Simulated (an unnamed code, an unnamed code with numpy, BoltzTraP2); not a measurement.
# PbSe: deformation potentials from strained cells, part 2 of 2

Aim: how do the band edges of PbSe move and split under small strains? The cell was relaxed beforehand at this level; its volume lies 6.5 % under that of the starting entry.

unnamed code; DFT LDA, scalar-relativistic, plane waves, PAW.

So far. Step 5 (Strained cell: uniform, -0.5 %): The pressure is 0.27 GPa.

### 9. Strained cell: along y, -0.5 %

The same strain reversed: the difference of the two runs gives the linear term.

The cell differs from the one that the last finished run ended in (b 4.299 → 4.257 Å; other edges change by under 0.2 %).

input.yaml

```yaml
crystal:
  lattice:
    - [4.2779499317, 0.0049651313, -0.000101974]
    - [-0.0050022852, 4.2565547398, 0.0035551896]
    - [-2.1367655478, -2.1211414419, 11.9494183236]
  atoms:
    - { symbol: Pb, position: [0.1837421476, 0.2008247088, 0.3860367101] }
    - { symbol: Pb, position: [0.7982278709, 0.8142337417, 0.6149519906] }
    - { symbol: Se, position: [0.6822012664, 0.6993430087, 0.3830069434] }
    - { symbol: Se, position: [0.2997207152, 0.3157535407, 0.6179823559] }
kpoints:
  mp_grid: { grid: [6, 6, 6] }
hamiltonian:
  xc: lda
scf:
  occupations: { method: gaussian, width: 0.01 }
  n_extra_bands: 7
output:
  forces: true
  stress: true
  eigenvalues: true
  eigenstates:
    kpoints:
      - [-1.19e-06, -0.419310867, 0.256891893]
      - [-0.419275801, -8.36e-07, 0.162723062]
      - [-1.702e-06, -0.135276078, -0.432969887]
      - [-0.419683668, -2.28e-07, -0.232159865]
  write_potential: true
  volumetric_format: npy
relax:
  adjacent_minimum: "off"
  f_tol: 0.002
  max_steps: 30
```

Command:

```bash
dft run input.yaml --threads 2 --pin off --max-ram 5120MiB --backend cpu --events-out ev --progress --plain --runs-dir out
```

Numbers of over 12 decimals in the logs are rounded to 6 here.

Output:

```text
[...]
Crystal: 4 atoms, lattice volume = 217.622 Å³
Basis set: ecut = 420 eV, 4215 PW (Γ)
Bands: 37, of which v1, the nominal top of the filled ones, is band 30 counted from 1 (29 counted from 0)
Symmetry: 1 space group operations
[...]
k-points: 112 of 216 (time reversal used)
[...]
--- Relaxed structure (3 steps of the walk, 3 accepted, 0 SCFs on fresh bases) ---
  F+E_penalty+E_count = -33972.70811948 eV   max|allowed force component| = 8.602e-5 eV/Å
  atoms:
    - { symbol: Pb, position: [0.183655, 0.200747, 0.385869] }
    - { symbol: Pb, position: [0.798309, 0.814317, 0.615120] }
    - { symbol: Se, position: [0.682192, 0.699331, 0.382982] }
    - { symbol: Se, position: [0.299736, 0.315761, 0.618007] }
[key lines of the parts left out:]
SCF converged after 6 iterations
Free energy (F): -33972.708119 eV
Fermi energy:    2.834082 eV
P = ⅓ Tr σ = 0.1297 GPa (1.297 kbar)
```

Wall time 1.7 min (2 threads of Intel Xeon Platinum 8259CL at 2.50GHz (Skylake/Cascade Lake), shared host); peak memory 0.95 GiB.

From the run's Fermi level; bands 1 to 30 are filled. Levels at the listed points:

```
     k1       k2       k3  band 28 (eV)  band 29 (eV)  band 30 (eV)  band 31 (eV)  band 32 (eV)  band 33 (eV)
      0  -0.4193   0.2569        -1.632        -1.294        -0.512        0.5362         1.296         1.628
-0.4193        0   0.1627        -1.607        -1.268        -0.483        0.5803         1.322          1.67
      0  -0.1353   -0.433        -2.227        -1.982        -1.293           1.1         3.258         3.728
-0.4197        0  -0.2322        -1.607        -1.266       -0.4825        0.5809         1.308         1.669
```

### 10. Strained cell: along z, +0.5 %

A stretch along z gives the potentials and stresses for that axis.

The cell differs from the one that the last finished run ended in (b 4.257 → 4.278 Å, c 12.323 → 12.383 Å).

input.yaml: that of step 9 with these lines changed.

```diff
@@ -2,5 +2,5 @@
   lattice:
-    - [4.2779499317, 0.0049651313, -0.000101974]
-    - [-0.0050022852, 4.2565547398, 0.0035551896]
-    - [-2.1367655478, -2.1211414419, 11.9494183236]
+    - [4.2779499317, 0.0049900817, -0.0001024839]
+    - [-0.0050022852, 4.2779444621, 0.0035729656]
+    - [-2.1367655478, -2.1318004441, 12.0091654152]
   atoms:
```

Output:

```text
[...]
Crystal: 4 atoms, lattice volume = 219.810 Å³
Basis set: ecut = 420 eV, 4257 PW (Γ)
Bands: 37, of which v1, the nominal top of the filled ones, is band 30 counted from 1 (29 counted from 0)
Symmetry: 1 space group operations
[...]
k-points: 112 of 216 (time reversal used)
[...]
--- Relaxed structure (5 steps of the walk, 5 accepted, 0 SCFs on fresh bases) ---
  F+E_penalty+E_count = -33972.70893798 eV   max|allowed force component| = 4.507e-4 eV/Å
  atoms:
    - { symbol: Pb, position: [0.184029, 0.201119, 0.386620] }
    - { symbol: Pb, position: [0.797933, 0.813945, 0.614369] }
    - { symbol: Se, position: [0.682487, 0.699621, 0.383569] }
    - { symbol: Se, position: [0.299443, 0.315469, 0.617420] }
[key lines of the parts left out:]
SCF converged after 4 iterations
Free energy (F): -33972.708938 eV
Fermi energy:    2.746577 eV
P = ⅓ Tr σ = -0.0011 GPa (-0.011 kbar)
```

The job ended after 2.5 min (2 threads; peak memory 0.98 GiB; 5 min of CPU time).

From the run's Fermi level; bands 1 to 30 are filled. Levels at the listed points:

| k1 | k2 | k3 | band 28 (eV) | band 29 (eV) | band 30 (eV) | band 31 (eV) | band 32 (eV) | band 33 (eV) |
| --- | --- | --- | --- | --- | --- | --- | --- | --- |
| 0 | -0.4193 | 0.2569 | -1.606 | -1.282 | -0.5054 | 0.5632 | 1.313 | 1.651 |
| -0.4193 | 0 | 0.1627 | -1.606 | -1.282 | -0.5054 | 0.5632 | 1.313 | 1.651 |
| 0 | -0.1353 | -0.433 | -2.178 | -1.973 | -1.28 | 1.125 | 3.25 | 3.732 |
| -0.4197 | 0 | -0.2322 | -1.606 | -1.28 | -0.505 | 0.5637 | 1.3 | 1.65 |

The relaxation ends 0.2 meV an atom lower, with a largest force component of 4.5e-4 eV/Å.

### 11. Strained cell: along z, -0.5 %

The opposite sign, so that central differences cancel the even orders.

The cell differs from the one that the last finished run ended in (c 12.383 → 12.267 Å).

input.yaml: that of step 10 with these lines changed.

```diff
@@ -2,5 +2,5 @@
   lattice:
-    - [4.2779499317, 0.0049900817, -0.0001024839]
-    - [-0.0050022852, 4.2779444621, 0.0035729656]
-    - [-2.1367655478, -2.1318004441, 12.0091654152]
+    - [4.2779499317, 0.0049900817, -0.0001014641]
+    - [-0.0050022852, 4.2779444621, 0.0035374137]
+    - [-2.1367655478, -2.1318004441, 11.889671232]
   atoms:
```

Output:

```text
[...]
Crystal: 4 atoms, lattice volume = 217.622 Å³
Basis set: ecut = 420 eV, 4211 PW (Γ)
Bands: 37, of which v1, the nominal top of the filled ones, is band 30 counted from 1 (29 counted from 0)
Symmetry: 1 space group operations
[...]
k-points: 112 of 216 (time reversal used)
[...]
--- Relaxed structure (4 steps of the walk, 4 accepted, 0 SCFs on fresh bases) ---
  F+E_penalty+E_count = -33972.70892635 eV   max|allowed force component| = 1.967e-3 eV/Å
  atoms:
    - { symbol: Pb, position: [0.183389, 0.200480, 0.385340] }
    - { symbol: Pb, position: [0.798573, 0.814585, 0.615649] }
    - { symbol: Se, position: [0.681979, 0.699113, 0.382555] }
    - { symbol: Se, position: [0.299950, 0.315978, 0.618434] }
[key lines of the parts left out:]
SCF converged after 5 iterations
Free energy (F): -33972.708926 eV
Fermi energy:    2.815155 eV
P = ⅓ Tr σ = -0.0012 GPa (-0.012 kbar)
```

It took 2 min on 2 threads; peak memory 0.95 GiB.

From the run's Fermi level; bands 1 to 30 are filled. Levels at the listed points:

```
     k1       k2       k3  band 28 (eV)  band 29 (eV)  band 30 (eV)  band 31 (eV)  band 32 (eV)  band 33 (eV)
      0  -0.4193   0.2569        -1.605        -1.282        -0.507        0.5636         1.318         1.651
-0.4193        0   0.1627        -1.605        -1.283        -0.507        0.5637         1.318         1.652
      0  -0.1353   -0.433        -2.176        -1.972        -1.274         1.117         3.248         3.734
-0.4197        0  -0.2322        -1.605        -1.281       -0.5066        0.5643         1.304         1.651
```

The relaxation ends 0.2 meV an atom lower, with a largest force component of 0.0020 eV/Å.

### 12. Deformation potentials

Levels of different cells share no zero. Differences between bands need none; single edges are taken against the potential at the nuclei and a deep semicore band.

This step: DFT LDA, scalar-relativistic, plane waves, PAW (unnamed code with numpy post-processing).

This step gave:

* modulus for uniform scaling (Voigt): 17.1 GPa
* conduction volume potential: -1.696 eV, from the deepest semicore band
* valence volume potential: -3.421 eV, from the deepest semicore band
* longitudinal constants: 48, 48, 0.1 GPa, along x, y and z of the run's Cartesian frame, ions relaxed
* effective acoustic potentials: 4.12, 4.83 eV, electrons and holes, as the scattering model takes them: the volume part, with a shear part where a uniaxial potential or b and d were obtained; below cubic symmetry the r.m.s. over the strain directions that were run, each counted once
* volume deformation potential of the gap: 1.726 eV, dE_gap/dlnV

Central differences at +-0.005; hydro per unit volume strain; mean over a degenerate set; potential at the nuclei: smooth potential under a Gaussian of 0.2 Å, mean over atoms; neither reference gives absolute potentials. Deformation, by row:

| strain | band | point | kx (Å⁻¹) | ky (Å⁻¹) | kz (Å⁻¹) | dE/d(strain), from the electrostatic potential at the nuclei (eV) | the same from the deepest semicore band (eV) | lowest branch less the mean (eV) | highest branch less the mean (eV) |
| --- | --- | --- | --- | --- | --- | --- | --- | --- | --- |
| hydro | conduction | (0,0.42,-0.26) | 0.001 | -0.616 | 0.025 | -1.083 | -1.696 | - | - |
| hydro | conduction | (0,0.14,-0.57) | 0 | -0.198 | -0.263 | 1.811 | 1.199 | - | - |
| hydro | valence | (0.42,0,0.23) | -0.616 | -0.001 | -0.232 | -2.809 | -3.421 | - | - |
| xx | conduction | (0,0.42,-0.26) | 0.001 | -0.616 | 0.025 | -5.991 | -6.912 | - | - |
| xx | conduction | (0.42,0,-0.16) | -0.616 | -0.001 | -0.025 | 2.712 | 1.791 | - | - |
| xx | conduction | (0,0.14,-0.57) | 0 | -0.198 | -0.263 | 2.8 | 1.879 | - | - |
| xx | valence | (0.42,0,0.23) | -0.616 | -0.001 | -0.232 | -1.391 | -2.312 | - | - |
| yy | conduction | (0,0.42,-0.26) | 0.001 | -0.616 | 0.025 | 2.717 | 1.796 | - | - |
| yy | conduction | (0.42,0,-0.16) | -0.616 | -0.001 | -0.025 | -5.987 | -6.907 | - | - |
| yy | conduction | (0,0.14,-0.57) | 0 | -0.198 | -0.263 | 2.115 | 1.195 | - | - |
| yy | valence | (0.42,0,0.23) | -0.616 | -0.001 | -0.232 | -7.114 | -8.034 | - | - |
| zz | conduction | (0,0.42,-0.26) | 0.001 | -0.616 | 0.025 | 0.07 | 0.091 | - | - |
| zz | conduction | (0.42,0,-0.16) | -0.616 | -0.001 | -0.025 | 0.071 | 0.091 | - | - |
| zz | conduction | (0,0.14,-0.57) | 0 | -0.198 | -0.263 | 0.914 | 0.935 | - | - |
| zz | valence | (0.42,0,0.23) | -0.616 | -0.001 | -0.232 | 0.273 | 0.294 | - | - |

One per cent more volume, by uniform scaling, moves the gap of 1.07 eV by +17 meV.

### 13. Outcome

```
modulus for uniform scaling (Voigt)     : 17.1 GPa
conduction volume potential             : -1.696 eV, from the deepest semicore band
valence volume potential                : -3.421 eV, from the deepest semicore band
longitudinal constants                  : 48, 48, 0.1 GPa, along x, y and z of the run's Cartesian frame, ions relaxed
effective acoustic potentials           : 4.12, 4.83 eV, electrons and holes, as the scattering model takes them: the volume part, with a shear part where a uniaxial potential or b and d were obtained; below cubic symmetry the r.m.s. over the strain directions that were run, each counted once
volume deformation potential of the gap : 1.726 eV, dE_gap/dlnV
```

The gap changes by 1.73 eV per unit of uniform volume strain; no pressure coefficient is given, since the simple scheme used here fails for monoclinic and triclinic cells, for very soft cells and where levels near the edge can cross. Uniform shrinking of the cell narrows the gap. Differences between bands need no reference. Shifts of a single edge depend on the reference, and neither one used here is absolute. Spin–orbit coupling is left out, which can shift and split bands of the heavier elements. A valley off the symmetry points is so flat that its masses mean little at room temperature. The relaxation ended in space group C2/m.

[Launcher and loader lines and one remark on files are left out of these logs.]

[Logs are printed without paths, hosts, clocks, repeated set-up lines and the standing remarks that a program may print on its own settings, such as how far it seeks lower states.]

[Hosts, paths, dates, database ids (printed as entryN), source tags and the programs' standing remarks are cut or masked in the printed files.]
